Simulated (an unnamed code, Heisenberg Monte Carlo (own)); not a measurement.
## K2NiO2: the spin model worked by hand

The couplings of K2NiO2 come from one DFT run. What ordering temperature do they give in mean field, and can the program's values be reproduced by hand?

Calculated with the unnamed code; PBEsol with U = 6 eV on Ni d; plane-wave spin-polarised DFT, collinear, PAW, exchange couplings from one run's states; PAW set soft_1.

In doubt: couplings from runs with rigid moments are approximate, which bears on exchange couplings and what follows from them.

## (1) The structure

The structure is tetragonal, space group I4/mmm (No. 139). Conventional cell: a = 3.953 Å, b = 3.953 Å, c = 12.838 Å, α = 90.00°, β = 90.00°, γ = 90.00°. Nearest to K lie 5 O at 2.71 to 2.81 Å. Nearest to Ni lie 2 O at 1.69 Å. Nearest to O lie 1 Ni at 1.69 Å and 5 K at 2.71 to 2.81 Å. Farther neighbours and most contacts between anions are not listed.

## (2) The couplings

The input, input.yaml:

```yaml
crystal:
  lattice:
    - [-1.9764, 1.9764, 6.4192]
    - [1.9764, -1.9764, 6.4192]
    - [3.9528, 3.9528, -12.8384]
  atoms:
    - { symbol: K, position: [0.6574, 0.6574, 0.0] }
    - { symbol: K, position: [0.6574, 0.6574, 0.5] }
    - { symbol: K, position: [0.3426, 0.3426, 0.0] }
    - { symbol: K, position: [0.3426, 0.3426, 0.5] }
    - { symbol: Ni, position: [0.0, 0.0, 0.0], spin: 1.3 }
    - { symbol: Ni, position: [0.0, 0.0, 0.5], spin: -1.3 }
    - { symbol: O, position: [0.8686, 0.8686, 0.0] }
    - { symbol: O, position: [0.8686, 0.8686, 0.5] }
    - { symbol: O, position: [0.1314, 0.1314, 0.0] }
    - { symbol: O, position: [0.1314, 0.1314, 0.5] }
magnetization:
  spin_polarized: true
kpoints:
  mp_grid: { grid: [10, 10, 5] }
  band_path:
    path:
      - [0.0, 0.0, 0.0]
      - [-0.5, -0.5, 1.0]
      - [-0.2973977669, -0.7026022331, 1.0]
      - [0.2973977669, -0.2973977669, 0.0]
      - [0.0, 0.0, 0.0]
      - [0.0, 0.0, -0.5]
      - [0.2973977669, -0.2973977669, -0.5]
    npoints: 11
hamiltonian:
  xc: pbesol
  hubbard:
    sites: [{ species: Ni, l: d, u_eff: 6.0, starting_ns: occupation_matrices }]
    projectors: ortho-atomic
  pseudopotentials: { kind: paw, paw: { folder: soft_1 }, xc_functional: pbe }
scf:
  occupations: { method: fermi_dirac, width: 0.05 }
  lower_state_search: "off"
output:
  write_bands: true
  eigenstates:
    nscf_kmesh: { grid: [10, 10, 5] }
    top_band: c96
    exchange_couplings: { magnetic: [{ species: Ni }] }
checkpoint:
  read: ground.run
```

Started as:

```bash
$ dft run input.yaml --threads 4 --pin off --max-ram 8192MiB --backend cpu --events-out ev --progress --plain --runs-dir out
```

Numbers of over 12 decimals in the logs are rounded to 6 here.

The program printed:

```text
[...]
k-point 0 ↑: bands = [... 44 lower, 3.1522, 3.6285, 3.8250, 3.8552, 6.4147, 6.4782, 7.2620, 8.5445, ... 8 higher]
  k-point 1 ↑: bands = [... 44 lower, 3.1167, 3.5172, 3.7567, 3.8123, 6.4048, 6.4320, 7.4559, 8.5081, ... 8 higher]
  k-point 2 ↑: bands = [... 44 lower, 3.0612, 3.2796, 3.6033, 3.7920, 6.3660, 6.3899, 7.8416, 8.2558, ... 8 higher]
  k-point 92 ↓: bands = [... 44 lower, 3.0761, 3.2797, 3.5593, 3.8333, 6.3050, 6.4849, 8.6595, 8.8226, ... 8 higher]
Occupation matrices written to <dir>
[key lines of the parts left out:]
SCF converged after 13 iterations
Magnetization: 0.0000 μB (48.0000 up, 48.0000 down)
Free energy (F): -19914.262804 eV
Fermi energy:    5.059396 eV
```

Run time: 35 min. Hardware: 4 threads of Arm Neoverse V2, shared host; peak memory 5.1 GiB; 2.3 h of CPU time.

This run about the antiferromagnetic state, at constrained moments, gave the couplings below. The convention is E = −Σ J_ij e_i·e_j over ordered pairs of unit vectors, so every pair counts twice and J > 0 favours parallel moments. The Ni atoms that carry the moments see the same couplings, so one of them stands for all; s is +1 for neighbours whose moment is parallel in this state and −1 for opposed ones.

```tsv
distance (Å)	neighbours z	s	J (meV)
3.95	4	-1	-0.471
5.59	4	+1	-0.199
7.00	4	+1	-0.00116
7.00	4	-1	-0.00674
```

Shells beyond 7.00 Å are left out: from this cut on the running sum stays, over the next shells, within 2.5 % of the sum out to 11.9 Å, so closeness to the program's value is partly built in; the exercise shows the formula.

## (3) The molecular field

Replace the neighbours of one spin by their thermal mean, ⟨e_j⟩ = s_j m ẑ. Since each pair enters the energy twice, the spin feels E = −h e_z with h = 2 J₀ m and J₀ = Σ z s J. A classical unit vector in this field has m = L(h/k_BT), and the Langevin function starts as L(x) ≈ x/3. A solution with m ≠ 0 first appears where 2 J₀/(3 k_BT) = 1.

| distance (Å) | z × s × J | term (meV) | running J₀ (meV) | 2 J₀/3k_B (K) |
| --- | --- | --- | --- | --- |
| 3.95 | 4 × (-1) × (-0.471) | 1.88 | 1.88 | 14.6 |
| 5.59 | 4 × (+1) × (-0.199) | -0.796 | 1.09 | 8.42 |
| 7.00 | 4 × (+1) × (-0.00116) | -0.00464 | 1.08 | 8.38 |
| 7.00 | 4 × (-1) × (-0.00674) | 0.0270 | 1.11 | 8.59 |

With k_B = 0.08617 meV/K: T = 2 × 1.110 / (3 × 0.08617) = 8.59 K. The program, summing all shells, gives 8.60 K.

## (4) A check against total energies

The energy of a collinear order is −Σ z s J a spin, with the signs s of that order. Summed by program over every pair out to 11.9 Å, against the free energies of self-consistent runs at a smearing of 0.05 eV (meV a magnetic atom, above «antiferro q=(0,0,1/2) +−»; q in fractions of the reciprocal vectors of the smallest cell):

| typed order | from the couplings | self-consistent | largest moment (μB) |
| --- | --- | --- | --- |
| antiferro q=(0,1/2,0) +− | 0.318 | 0.397 | 1.33 |
| ferro + | 3.83 | 4.12 | 1.33 |

## (5) Summary of results

| Quantity | Value |
| --- | --- |
| J₀ from the table | 1.11 meV |
| mean-field temperature by hand | 8.59 K |
| mean-field temperature of the program | 8.60 K |

In words: The table gives J₀ = 1.11 meV and a mean-field temperature of 8.59 K, 0.17 % from the program's value. Summed by distance, the neighbours at 3.95 Å support the order most, with 1.88 meV. The negative terms, 2 of 4, work against the order and lower J₀ by 0.801 meV together. The couplings miss the energies of the other orders by up to 20 %; leaving out the last 1 Å of pairs moves the sums by under 0.01 meV. Fluctuations lower the estimate: 1.97 K by Tyablikov, 2.71 K by Monte Carlo (own code), smoothed heat-capacity peak and 2.98 K by its susceptibility peak, against 8.60 K in mean field.

To bear in mind: In sibling runs with other settings (the kind of rotation and the Hubbard U; 3 of 3 at rigid moments) this order is in none of them the lowest by its couplings. This exercise is set only for crystals whose listed pairs give the program's mean-field value within 4 %, so that agreement is no test of the method. Temperatures are for classical spins of fixed length. The cell is a database entry; whether it is the phase that this substance takes at low temperature was not checked, so the results belong to this structure alone. The program's own search for lower states was off in the run that this rests on.

[Logs and program files are shortened in this print: banners, set-up blocks, solver, clock and traceback lines can be left out without a mark of their own.]

[Logs are printed without paths, hosts, clocks, repeated set-up lines and the standing remarks that a program may print on its own settings, such as how far it seeks lower states.]

[Hosts, paths, dates, database ids (printed as entryN), source tags and the programs' standing remarks are cut or masked in the printed files.]

[Where a cell is said to come from a database of computed structures, the database is the Materials Project.]
